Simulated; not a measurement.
# Charge state −2 of V_Al in AlN (P6_3mc)

How does the lattice of AlN (P6_3mc) respond to V_Al at charge −2, and which states lie at the filling edge? The model is a cell of 72 host atoms with 1 Al taken out.

Main program and level: unnamed code; plane-wave PAW DFT, r2SCAN; relaxation and single points of a defect supercell at fixed charge in a uniform background.

### 1. The starting structure

The cell holds 71 atoms: 35 Al and 36 N. Its edges and angles: a = 9.320 Å, b = 9.320 Å, c = 9.956 Å, α = 90.0°, β = 90.0°, γ = 120.0°. It derives from AlN (space group P6_3mc). Nearest the centre at fractional (0.444, 0.556, 0.500): N11 at 1.89 Å, N42 at 1.89 Å, N34 at 1.89 Å, N39 at 1.90 Å, Al9 at 3.07 Å, Al40 at 3.07 Å, Al33 at 3.07 Å, Al13 at 3.07 Å. The cell carries charge −2.

Coordinates:

```xyz
71
Lattice="9.3196 0.0000 0.0000 -4.6598 8.0710 0.0000 0.0000 0.0000 9.9565" Properties=species:S:1:pos:R:3 pbc="T T T"
Al    1.5533    0.8968    2.4852
Al    0.0000    1.7936    4.9743
N     1.5533    0.8968    4.3848
N     0.0000    1.7936    1.8957
Al    1.5533    0.8968    7.4634
Al    0.0000    1.7936    9.9525
N     1.5533    0.8968    9.3631
N     0.0000    1.7936    6.8739
Al    0.0000    3.5871    2.4852
Al   -1.5533    4.4839    4.9743
N     0.0000    3.5871    4.3848
N    -1.5533    4.4839    1.8957
Al    0.0000    3.5871    7.4634
Al   -1.5533    4.4839    9.9525
N     0.0000    3.5871    9.3631
N    -1.5533    4.4839    6.8739
Al   -1.5533    6.2774    2.4852
Al   -3.1065    7.1742    4.9743
N    -1.5533    6.2774    4.3848
N    -3.1065    7.1742    1.8957
Al   -1.5533    6.2774    7.4634
Al   -3.1065    7.1742    9.9525
N    -1.5533    6.2774    9.3631
N    -3.1065    7.1742    6.8739
Al    4.6598    0.8968    2.4852
Al    3.1065    1.7936    4.9743
N     4.6598    0.8968    4.3848
N     3.1065    1.7936    1.8957
Al    4.6598    0.8968    7.4634
Al    3.1065    1.7936    9.9525
N     4.6598    0.8968    9.3631
N     3.1065    1.7936    6.8739
Al    3.1065    3.5871    2.4852
N     3.1065    3.5871    4.3848
N     1.5533    4.4839    1.8957
Al    3.1065    3.5871    7.4634
Al    1.5533    4.4839    9.9525
N     3.1065    3.5871    9.3631
N     1.5533    4.4839    6.8739
Al    1.5533    6.2774    2.4852
Al    0.0000    7.1742    4.9743
N     1.5533    6.2774    4.3848
N     0.0000    7.1742    1.8957
Al    1.5533    6.2774    7.4634
Al    0.0000    7.1742    9.9525
N     1.5533    6.2774    9.3631
N     0.0000    7.1742    6.8739
Al    7.7663    0.8968    2.4852
Al    6.2130    1.7936    4.9743
N     7.7663    0.8968    4.3848
N     6.2130    1.7936    1.8957
Al    7.7663    0.8968    7.4634
Al    6.2130    1.7936    9.9525
N     7.7663    0.8968    9.3631
N     6.2130    1.7936    6.8739
Al    6.2130    3.5871    2.4852
Al    4.6598    4.4839    4.9743
N     6.2130    3.5871    4.3848
N     4.6598    4.4839    1.8957
Al    6.2130    3.5871    7.4634
Al    4.6598    4.4839    9.9525
N     6.2130    3.5871    9.3631
N     4.6598    4.4839    6.8739
Al    4.6598    6.2774    2.4852
Al    3.1065    7.1742    4.9743
N     4.6598    6.2774    4.3848
N     3.1065    7.1742    1.8957
Al    4.6598    6.2774    7.4634
Al    3.1065    7.1742    9.9525
N     4.6598    6.2774    9.3631
N     3.1065    7.1742    6.8739
```

Screening for the image-charge correction: ε∞ = (4.49, 4.49, 4.72), ε0 = (8.15, 8.15, 9.65), computed on the host (DFPT, PBEsol, on the r2SCAN cell), and a cell off the functional's own equilibrium shifts the ionic part.

The cell's shortest repeat is 9.3 Å.

Spin is on, and the cell's moment is fixed at 1 μB.

### 2. Relaxing the atoms, r2SCAN

Each atom starts 0.05 Å or so off its site in a random direction: a symmetric start keeps its symmetry, and would miss off-centre moves and Jahn–Teller distortions. Forces are taken at one point at (¼, ¼, ¼). The cell holds 2 electrons more than the neutral one, with a uniform background that keeps it neutral on the whole. The electron count is odd, so at least one spin is unpaired; this run locks the moment at 1 μB.

The input, qm2_M1.relax/input.yaml:

```yaml
crystal:
  lattice:
    - [9.31956554, 9.0e-08, 0.0]
    - [-4.65978284, 8.07098046, 0.0]
    - [0.0, 0.0, 9.95647772]
  atoms:
    - { symbol: Al, position: [0.22222222, 0.11111111, 0.24960167] }
    - { symbol: Al, position: [0.11111111, 0.22222222, 0.49960167] }
    - { symbol: "N", position: [0.22222222, 0.11111111, 0.44039833] }
    - { symbol: "N", position: [0.11111111, 0.22222222, 0.19039833] }
    - { symbol: Al, position: [0.22222222, 0.11111111, 0.74960167] }
    - { symbol: Al, position: [0.11111111, 0.22222222, 0.99960167] }
    - { symbol: "N", position: [0.22222222, 0.11111111, 0.94039833] }
    - { symbol: "N", position: [0.11111111, 0.22222222, 0.69039833] }
    - { symbol: Al, position: [0.22222222, 0.44444444, 0.24960167] }
    - { symbol: Al, position: [0.11111111, 0.55555556, 0.49960167] }
    - { symbol: "N", position: [0.22222222, 0.44444444, 0.44039833] }
    - { symbol: "N", position: [0.11111111, 0.55555556, 0.19039833] }
    - { symbol: Al, position: [0.22222222, 0.44444444, 0.74960167] }
    - { symbol: Al, position: [0.11111111, 0.55555556, 0.99960167] }
    - { symbol: "N", position: [0.22222222, 0.44444444, 0.94039833] }
    - { symbol: "N", position: [0.11111111, 0.55555556, 0.69039833] }
    - { symbol: Al, position: [0.22222222, 0.77777778, 0.24960167] }
    - { symbol: Al, position: [0.11111111, 0.88888889, 0.49960167] }
    - { symbol: "N", position: [0.22222222, 0.77777778, 0.44039833] }
    - { symbol: "N", position: [0.11111111, 0.88888889, 0.19039833] }
    - { symbol: Al, position: [0.22222222, 0.77777778, 0.74960167] }
    - { symbol: Al, position: [0.11111111, 0.88888889, 0.99960167] }
    - { symbol: "N", position: [0.22222222, 0.77777778, 0.94039833] }
    - { symbol: "N", position: [0.11111111, 0.88888889, 0.69039833] }
    - { symbol: Al, position: [0.55555556, 0.11111111, 0.24960167] }
    - { symbol: Al, position: [0.44444444, 0.22222222, 0.49960167] }
    - { symbol: "N", position: [0.55555556, 0.11111111, 0.44039833] }
    - { symbol: "N", position: [0.44444444, 0.22222222, 0.19039833] }
    - { symbol: Al, position: [0.55555556, 0.11111111, 0.74960167] }
    - { symbol: Al, position: [0.44444444, 0.22222222, 0.99960167] }
    - { symbol: "N", position: [0.55555556, 0.11111111, 0.94039833] }
    - { symbol: "N", position: [0.44444444, 0.22222222, 0.69039833] }
    - { symbol: Al, position: [0.55555556, 0.44444444, 0.24960167] }
    - { symbol: "N", position: [0.55555556, 0.44444444, 0.44039833] }
    - { symbol: "N", position: [0.44444444, 0.55555556, 0.19039833] }
    - { symbol: Al, position: [0.55555556, 0.44444444, 0.74960167] }
    - { symbol: Al, position: [0.44444444, 0.55555556, 0.99960167] }
    - { symbol: "N", position: [0.55555556, 0.44444444, 0.94039833] }
    - { symbol: "N", position: [0.44444444, 0.55555556, 0.69039833] }
    - { symbol: Al, position: [0.55555556, 0.77777778, 0.24960167] }
    - { symbol: Al, position: [0.44444444, 0.88888889, 0.49960167] }
    - { symbol: "N", position: [0.55555556, 0.77777778, 0.44039833] }
    - { symbol: "N", position: [0.44444444, 0.88888889, 0.19039833] }
    - { symbol: Al, position: [0.55555556, 0.77777778, 0.74960167] }
    - { symbol: Al, position: [0.44444444, 0.88888889, 0.99960167] }
    - { symbol: "N", position: [0.55555556, 0.77777778, 0.94039833] }
    - { symbol: "N", position: [0.44444444, 0.88888889, 0.69039833] }
    - { symbol: Al, position: [0.88888889, 0.11111111, 0.24960167] }
    - { symbol: Al, position: [0.77777778, 0.22222222, 0.49960167] }
    - { symbol: "N", position: [0.88888889, 0.11111111, 0.44039833] }
    - { symbol: "N", position: [0.77777778, 0.22222222, 0.19039833] }
    - { symbol: Al, position: [0.88888889, 0.11111111, 0.74960167] }
    - { symbol: Al, position: [0.77777778, 0.22222222, 0.99960167] }
    - { symbol: "N", position: [0.88888889, 0.11111111, 0.94039833] }
    - { symbol: "N", position: [0.77777778, 0.22222222, 0.69039833] }
    - { symbol: Al, position: [0.88888889, 0.44444444, 0.24960167] }
    - { symbol: Al, position: [0.77777778, 0.55555556, 0.49960167] }
    - { symbol: "N", position: [0.88888889, 0.44444444, 0.44039833] }
    - { symbol: "N", position: [0.77777778, 0.55555556, 0.19039833] }
    - { symbol: Al, position: [0.88888889, 0.44444444, 0.74960167] }
    - { symbol: Al, position: [0.77777778, 0.55555556, 0.99960167] }
    - { symbol: "N", position: [0.88888889, 0.44444444, 0.94039833] }
    - { symbol: "N", position: [0.77777778, 0.55555556, 0.69039833] }
    - { symbol: Al, position: [0.88888889, 0.77777778, 0.24960167] }
    - { symbol: Al, position: [0.77777778, 0.88888889, 0.49960167] }
    - { symbol: "N", position: [0.88888889, 0.77777778, 0.44039833] }
    - { symbol: "N", position: [0.77777778, 0.88888889, 0.19039833] }
    - { symbol: Al, position: [0.88888889, 0.77777778, 0.74960167] }
    - { symbol: Al, position: [0.77777778, 0.88888889, 0.99960167] }
    - { symbol: "N", position: [0.88888889, 0.77777778, 0.94039833] }
    - { symbol: "N", position: [0.77777778, 0.88888889, 0.69039833] }
  host:
    repeats: [3, 3, 2]
    atoms:
      - { symbol: Al, position: [0.66666667, 0.33333333, 0.49920333] }
      - { symbol: Al, position: [0.33333333, 0.66666667, 0.99920333] }
      - { symbol: "N", position: [0.66666667, 0.33333333, 0.88079667] }
      - { symbol: "N", position: [0.33333333, 0.66666667, 0.38079667] }
total_charge: -2
basis:
  ecutwfc: 500
  xc_grid: 2
hamiltonian:
  xc: r2scan
  pseudopotentials: { kind: paw, paw: { folder: soft_1 } }
kpoints:
  mp_grid: { grid: [1, 1, 1], shift: [0.25, 0.25, 0.25] }
magnetization:
  spin_polarized: true
  initial_magnetization: 1
  spin_locking: { lock_magnetization: hard }
scf:
  occupations: { method: fixed }
  max_iter: 100
output:
  forces: true
  charged_corrections:
    epsilon: [4.49, 4.49, 4.72]
    static_epsilon: [8.15, 8.15, 9.65]
    defect_position: [0.444444, 0.555556, 0.499602]
relax:
  f_tol: 0.02
  max_steps: 80
  random_displacement: { amplitude: 0.05, seed: 5763 }
checkpoint:
  write: "../qm2_M1.relax.run"
  compress: false
  write_wavefunctions: true
  write_every: 100000
```

Run with:

```sh
$ dft run input.yaml --threads 4 --pin off --max-ram 15073MiB --backend cpu --events-out ev --progress --plain --runs-dir out
```

Numbers of over 12 decimals in the logs are rounded to 6 here.

What it wrote:

```text
[... repeated set-up lines and file paths are left out, and long positions are rounded to six places ...]
Warning: This run holds its total moment fixed (magnetization.spin_locking.lock_magnetization: hard) and mixes its density by anderson or broyden (scf.mixing.algorithm, typed or taken by auto). [...]
Engine: dft, aarch64-unknown-linux-gnu
Pseudopotentials: kind: paw
Pseudopotential: Al, paw, valence charge 3, recommended cutoff 500 eV (meta_gga), soft_1/Al.paw
Pseudopotential: N, paw, valence charge 5, recommended cutoff 500 eV (meta_gga), soft_1/N.paw
Functional definition: r2SCAN
  parameter k0 = 0.174
  parameter k1 = 0.065
  parameter a1 = 4.9479
  exchange = r2scan_x(k0 = k0, k1 = k1, a1 = a1)
  correlation = r2scan_c
Crystal: 71 atoms, lattice volume = 748.907 Å³
Basis set: ecut = 500 eV, 18913 PW (Γ), exchange–correlation on 144×144×150 points (8 copies of the dense FFT grid, shifted against one another)
Bands: 215, of which v1, the nominal top of the filled ones, is band 144 counted from 1 (143 counted from 0)
Symmetry: 1 space group operations
k-points: 1
Non-local potential: Al, projectors of the file, l = 0: 2, l = 1: 2, l = 2: 1
Non-local potential: N, projectors of the file, l = 0: 2, l = 1: 2, l = 2: 1
PAW form: soft (Blöchl's): semilocal exchange-correlation on the pseudo side does not see the compensation charge
PAW frozen core: Al, regenerated for the run's functional (the file was generated under x = pbe(κ = 0.804, μ = 0.219515), c = pbe(β = 0.066725))
PAW frozen core: N, regenerated for the run's functional (the file was generated under x = pbe(κ = 0.804, μ = 0.219515), c = pbe(β = 0.066725))
PAW one-centre angular grid: Al, 302 points (default); XC on 160 Gauss nodes
PAW one-centre angular grid: N, 302 points (default); XC on 160 Gauss nodes
Initial density: superposition of atomic densities (chi_scale 0.1, normalization cell, long waves kept (reshape's long-wave potential 0.16 eV rms))
Starting moments: Σ|m| = 1 μB on 71 of 71 sites
Initial wavefunctions: pseudopotential atomic-orbital guess
Functional: x = r2scan, c = r2scan; τ floored in thin density (d = 2e-4 eV/Å³)
SCF iter   1: F=—  HF=-32887.934847 eV  |F-HF|=—  |Δ(HF+E_count)|=         —  Δρ=6.35e-2 (↑6.35e-2 ↓6.34e-2)  dr2=1.48e2  dr2_τ=4.55e0  dr2_m=2.77e-1  M=1.000 μB ∫|m|=1.014 μB  β_m=1.20  ethr=3.10e-3  ⟨swp⟩=5.0  Hψ=1408  notcnv=0  defer=132
preconditioner: auto → Resta (q_TF=auto, 2.325 Å⁻¹)  ε∞=3.3  [insulator: Δε(μ)=0.123 eV  Ē_g=15.064 eV  n_scr=156 (ndim 8)  ℏωp=23.0 eV  f_vac=0.000  ε∞_Penn≈3.3]
spin=Collinear: Resta preconditioning applied to the charge; magnetization (m = ρ↑ − ρ↓) channel mixes plain (no charge-response kernel on spin).
SCF iter   2: F=—  HF=-32860.060754 eV  |F-HF|=—  |Δ(HF+E_count)|=    2.79e1  Δρ=3.35e-2 (↑3.34e-2 ↓3.35e-2)  dr2=4.08e1  dr2_τ=3.35e-1  dr2_m=8.56e-3  M=1.000 μB ∫|m|=1.140 μB  β_m=1.20  ethr=3.10e-3  ⟨swp⟩=3.0  Hψ=748  notcnv=0  defer=137  κ⁻¹=1.0e0(r=1)
SCF iter   3: F=—  HF=-32856.789176 eV  |F-HF|=—  |Δ(HF+E_count)|=    3.27e0  Δρ=1.88e-2 (↑1.73e-2 ↓1.88e-2)  dr2=6.13e0  dr2_τ=7.46e-2  dr2_m=1.13e-1  M=1.000 μB ∫|m|=1.281 μB  β_m=1.20  ethr=3.10e-3  ⟨swp⟩=2.5  Hψ=674  notcnv=0  defer=138  κ⁻¹=7.6e-2(r=2)
SCF iter   4: F=—  HF=-32857.479055 eV  |F-HF|=—  |Δ(HF+E_count)|=   6.90e-1  Δρ=1.55e-2 (↑1.24e-2 ↓1.55e-2)  dr2=4.07e0  dr2_τ=4.17e-2  dr2_m=1.08e-1  M=1.000 μB ∫|m|=1.272 μB  β_m=1.20  ethr=2.13e-3  ⟨swp⟩=2.0  Hψ=599  notcnv=0  defer=138  κ⁻¹=1.0e-2(r=3)
SCF iter   5: F=—  HF=-32857.344061 eV  |F-HF|=—  |Δ(HF+E_count)|=   1.35e-1  Δρ=9.12e-3 (↑8.72e-3 ↓9.12e-3)  dr2=1.58e0  dr2_τ=2.42e-2  dr2_m=3.38e-2  M=1.000 μB ∫|m|=1.197 μB  β_m=1.20  ethr=1.42e-3  ⟨swp⟩=2.0  Hψ=527  notcnv=0  defer=139  κ⁻¹=8.9e-3(r=4)
SCF iter   6: F=—  HF=-32857.558032 eV  |F-HF|=—  |Δ(HF+E_count)|=   2.14e-1  Δρ=1.30e-2 (↑5.11e-3 ↓1.30e-2)  dr2=2.18e0  dr2_τ=3.93e-2  dr2_m=2.68e-1  M=1.000 μB ∫|m|=1.281 μB  β_m=1.20  ethr=5.52e-4  ⟨swp⟩=2.0  Hψ=671  notcnv=0  defer=139  κ⁻¹=2.5e-3(r=5)
SCF iter   7: F=—  HF=-32857.646135 eV  |F-HF|=—  |Δ(HF+E_count)|=   8.81e-2  Δρ=1.03e-2 (↑2.66e-3 ↓1.03e-2)  dr2=1.44e0  dr2_τ=2.13e-2  dr2_m=1.70e-1  M=1.000 μB ∫|m|=1.244 μB  β_m=1.20  ethr=5.52e-4  ⟨swp⟩=2.0  Hψ=527  notcnv=0  defer=139  κ⁻¹=1.5e-3(r=6)
SCF iter   8: F=—  HF=-32857.598900 eV  |F-HF|=—  |Δ(HF+E_count)|=   4.72e-2  Δρ=4.35e-3 (↑1.29e-3 ↓4.35e-3)  dr2=2.37e-1  dr2_τ=4.40e-3  dr2_m=3.19e-2  M=1.000 μB ∫|m|=1.181 μB  β_m=1.20  ethr=5.01e-4  ⟨swp⟩=2.5  Hψ=599  notcnv=0  defer=139  κ⁻¹=5.0e-4(r=7)
SCF iter   9: F=—  HF=-32857.603308 eV  |F-HF|=—  |Δ(HF+E_count)|=   4.41e-3  Δρ=3.12e-3 (↑7.58e-4 ↓3.12e-3)  dr2=1.15e-1  dr2_τ=2.08e-3  dr2_m=1.77e-2  M=1.000 μB ∫|m|=1.183 μB  β_m=1.20  ethr=8.27e-5  ⟨swp⟩=2.0  Hψ=600  notcnv=0  defer=139  κ⁻¹=4.6e-4(r=8)
SCF iter  10: F=—  HF=-32857.606550 eV  |F-HF|=—  |Δ(HF+E_count)|=   3.24e-3  Δρ=2.21e-3 (↑5.79e-4 ↓2.21e-3)  dr2=6.45e-2  dr2_τ=9.44e-4  dr2_m=7.62e-3  M=1.000 μB ∫|m|=1.179 μB  β_m=1.20  ethr=4.01e-5  ⟨swp⟩=2.0  Hψ=526  notcnv=0  defer=139  κ⁻¹=1.2e-4(r=8)
[...]
relax step   8: F+E_penalty+E_count = -32860.72105660 eV  Δ(F+E_penalty+E_count) = -3.334e-4 eV  max|allowed force component| = 1.250e-2 eV/Å  Δτ_max = 0.0038 Å  (11 SCF iters, accepted)
NSCF: frozen V_eff on 1 k-points
the band table was solved once a step of the walk had ended and its energy, with any forces and stress, was formed, with the checks that follow a solve (2386 applications of the Hamiltonian). They found nothing against the state; [...]
iter 1 solved again at ethr=1.00e-12 eV; its pass at ethr=3.10e-3 eV (dr2=2.73e-9 eV) is discarded
SCF iter   1: F=—  HF=-32860.721057 eV  |F-HF|=—  |Δ(HF+E_count)|=         —  Δρ=3.95e-7 (↑3.74e-7 ↓3.95e-7)  dr2=2.71e-9  dr2_τ=3.80e-11  dr2_m=3.25e-11  M=1.000 μB ∫|m|=1.148 μB  β_m=1.20  ethr=1.00e-12  ⟨swp⟩=2.0  Hψ=1441  notcnv=0
SCF iter   2: F=-32860.721057 eV  HF=-32860.721057 eV  |F-HF|=1.19e-9  |Δ(HF+E_count)|=   1.05e-9  Δρ=2.82e-7 (↑2.77e-7 ↓2.82e-7)  dr2=1.48e-9  dr2_τ=1.62e-11  dr2_m=1.64e-12  M=1.000 μB ∫|m|=1.148 μB  ethr=1.00e-12  ⟨swp⟩=2.0  Hψ=674  notcnv=0
SCF 9 converged in 2 iterations: F = -32860.721057 eV  dr2 = 1.48e-9
NSCF: frozen V_eff on 1 k-points
the band table was solved once a step of the walk had ended and its energy, with any forces and stress, was formed, with the checks that follow a solve (1594 applications of the Hamiltonian). They found nothing against the state; [...]
SCF converged after 2 iterations
Stability not checked: this state was not tested for a lower state beside it, because the mixer in use, unlike msr1, does not test its closes by its own steps (another_mixer; see scf.mixing.algorithm and scf.lower_state_search)
Magnetization: 1.0000 μB (144.0000 up, 143.0000 down)
Absolute magnetization: 1.1502 μB (∫|ρ↑−ρ↓|, with the PAW one-centre terms)
Spin contamination: 0.0076 ħ² per cell (⟨S²⟩ above its minimum at these occupations)
Per-site moments (μB) at R_I (Å): [(-3.2938328991779e-5, 0.774543), (-0.000126431, 0.743059), (0.000966621, 0.775746), [... 68 left out ...]
Free energy (F): -32860.721057 eV
Harris-Foulkes:  -32860.721057 eV  (|F-HF|=1.19e-9)
Internal energy: -32860.721057 eV  (E = F + TS)
E sigma→0 (E₀):  -32860.721057 eV
Fermi energy:    7.869140 (↑ 7.712308, ↓ 7.869140) eV
--- Per-component energies (eV) ---
  E_band       = 343.204411
  E_kinetic    = 5678.502880
  E_local      = -7778.132855  (includes V_loc(G=0)·N_el)
  E_nonlocal   = 1568.695530
  E_hartree    = 2883.997969
  E_xc         = -3447.488096
  E_vxc        = -4235.300680  (∫ρ·V_xc dr)
  E_paw        = -21307.083591  (= ΣΔE_a)
  E_vpaw       = -885.328345  (= ΣTr[D̂ρ^β])
  E_aug_tail   = 0.000370  (compensation charges beyond the density's cutoff)
  E_vtau       = 226.771491  (kinetic-family band-sum trace: ∫τ·v_τ [+ j·A + Jᵃ·Aᵃ] dr)
  E_ewald      = -10456.045147
  E_core_change = -3.168116  (= ΣΔE_core)
  E_smearing   = -0.000000  (= −TS)
  E_closure    = -0.000000  (closes the sum)
  E_deformation_potential = -33.817778  (in the stress; not in F)
  Σ components = -32860.721057   (vs F -32860.721057, Δ=0.00e0)
--- Forces (eV/Å), atoms counted from 1 ---
  atom   1  Al    -0.00207469    -0.00082999    -0.00272633
  atom   2  Al    -0.00238525    -0.00612260     0.00261269
  [... 6 atoms left out ...]
  atom   9  Al     0.00030071     0.00399185    -0.00067217
  [... 1 atom left out ...]
  atom  11  N     -0.00514691     0.00637625     0.00018726
  [... 1 atom left out ...]
  atom  13  Al     0.00062030     0.00189128    -0.00062197
  [... 19 atoms left out ...]
  atom  33  Al    -0.00352439     0.00182438    -0.01262667
  atom  34  N     -0.00061647     0.00105034     0.00185914
  [... 1 atom left out ...]
  atom  36  Al    -0.00218683    -0.00108191     0.00808761
  [... 2 atoms left out ...]
  atom  39  N      0.00760426    -0.00606363    -0.01044878
  atom  40  Al    -0.00249702    -0.00017291     0.00079137
  [... 1 atom left out ...]
  atom  42  N     -0.00946134    -0.00110243     0.00242739
  [... 1 atom left out ...]
  atom  44  Al    -0.00094134     0.00004294    -0.00175983
  [... 27 atoms left out ...]
  max |Σ_I F_I| component: 9.11e-3 eV/Å
--- Charged-cell corrections in eV (Makov–Payne, q = -2.000 e, ε = [8.150, 8.150, 9.650]) ---
  F (periodic)     = -32860.721057  (uncorrected; the corrections below are reported, never added to it)
  E_corr1          = +1.051110  (monopole, q²α_M/2ε̄L, of the cell on which ε is isotropic)
  F Makov-Payne    = -32859.669947  (F + E_corr1; no measured alignment; for a localised charge, not one spread in a band: unchecked)
  no potential alignment in this run, which stands beside a crystal: run the host's input off dft write-host-input, and read the two finished runs by dft place-levels (neither reads a slab, a wire or a sheet, whose cell leaves a vacuum)
--- Band table (eV) ---
  k-point 0 ↑: bands = ["-9.1103", "-8.8610", "-8.6761", "-8.6333", [... 207 left out ...] "17.5735", "17.6730", "17.7329", "17.8406"]
  k-point 0 ↓: bands = ["-9.1000", "-8.8406", "-8.6670", "-8.6126", [... 207 left out ...] "17.5847", "17.6868", "17.7497", "17.8590"]
--- Relaxed structure (8 steps of the walk, 8 accepted, 0 SCFs on fresh bases) ---
  F+E_penalty+E_count = -32860.72105660 eV   max|allowed force component| = 1.250e-2 eV/Å
  atoms:
    - { symbol: Al, position: [0.222096, 0.112252, 0.250358] }
    - { symbol: Al, position: [0.113231, 0.227405, 0.499252] }
    [... 6 atoms left out ...]
    - { symbol: Al, position: [0.224317, 0.446195, 0.252556] }
    [... 1 atom left out ...]
    - { symbol: N, position: [0.201762, 0.434743, 0.433804] }
    [... 1 atom left out ...]
    - { symbol: Al, position: [0.226032, 0.446687, 0.747536] }
    [... 19 atoms left out ...]
    - { symbol: Al, position: [0.553994, 0.446657, 0.246683] }
    - { symbol: N, position: [0.567777, 0.432842, 0.432448] }
    [... 1 atom left out ...]
    - { symbol: Al, position: [0.554288, 0.446401, 0.750170] }
    [... 2 atoms left out ...]
    - { symbol: N, position: [0.445461, 0.555229, 0.716854] }
    - { symbol: Al, position: [0.554444, 0.776343, 0.252585] }
    [... 1 atom left out ...]
    - { symbol: N, position: [0.565941, 0.798890, 0.433809] }
    [... 1 atom left out ...]
    - { symbol: Al, position: [0.553994, 0.774650, 0.747532] }
    [... 27 atoms left out ...]
```

Elapsed: 4.5 min, on 4 threads of Arm Neoverse V2, shared host; peak memory 2.6 GiB; 18 min of CPU time.

(Continued in part 2 of 2.)

[Logs are printed without paths, hosts, clocks, repeated set-up lines and the standing remarks that a program may print on its own settings, such as how far it seeks lower states.]

[Hosts, paths, dates, database ids (printed as entryN), source tags and the programs' standing remarks are cut or masked in the printed files.]

[A defect's name tells the site on which it was built; relaxed atoms can leave that site.]

[For some hosts the program warned that the k-mesh of the response run may be too coarse for force constants and the static dielectric constant; such warnings are not shown here.]
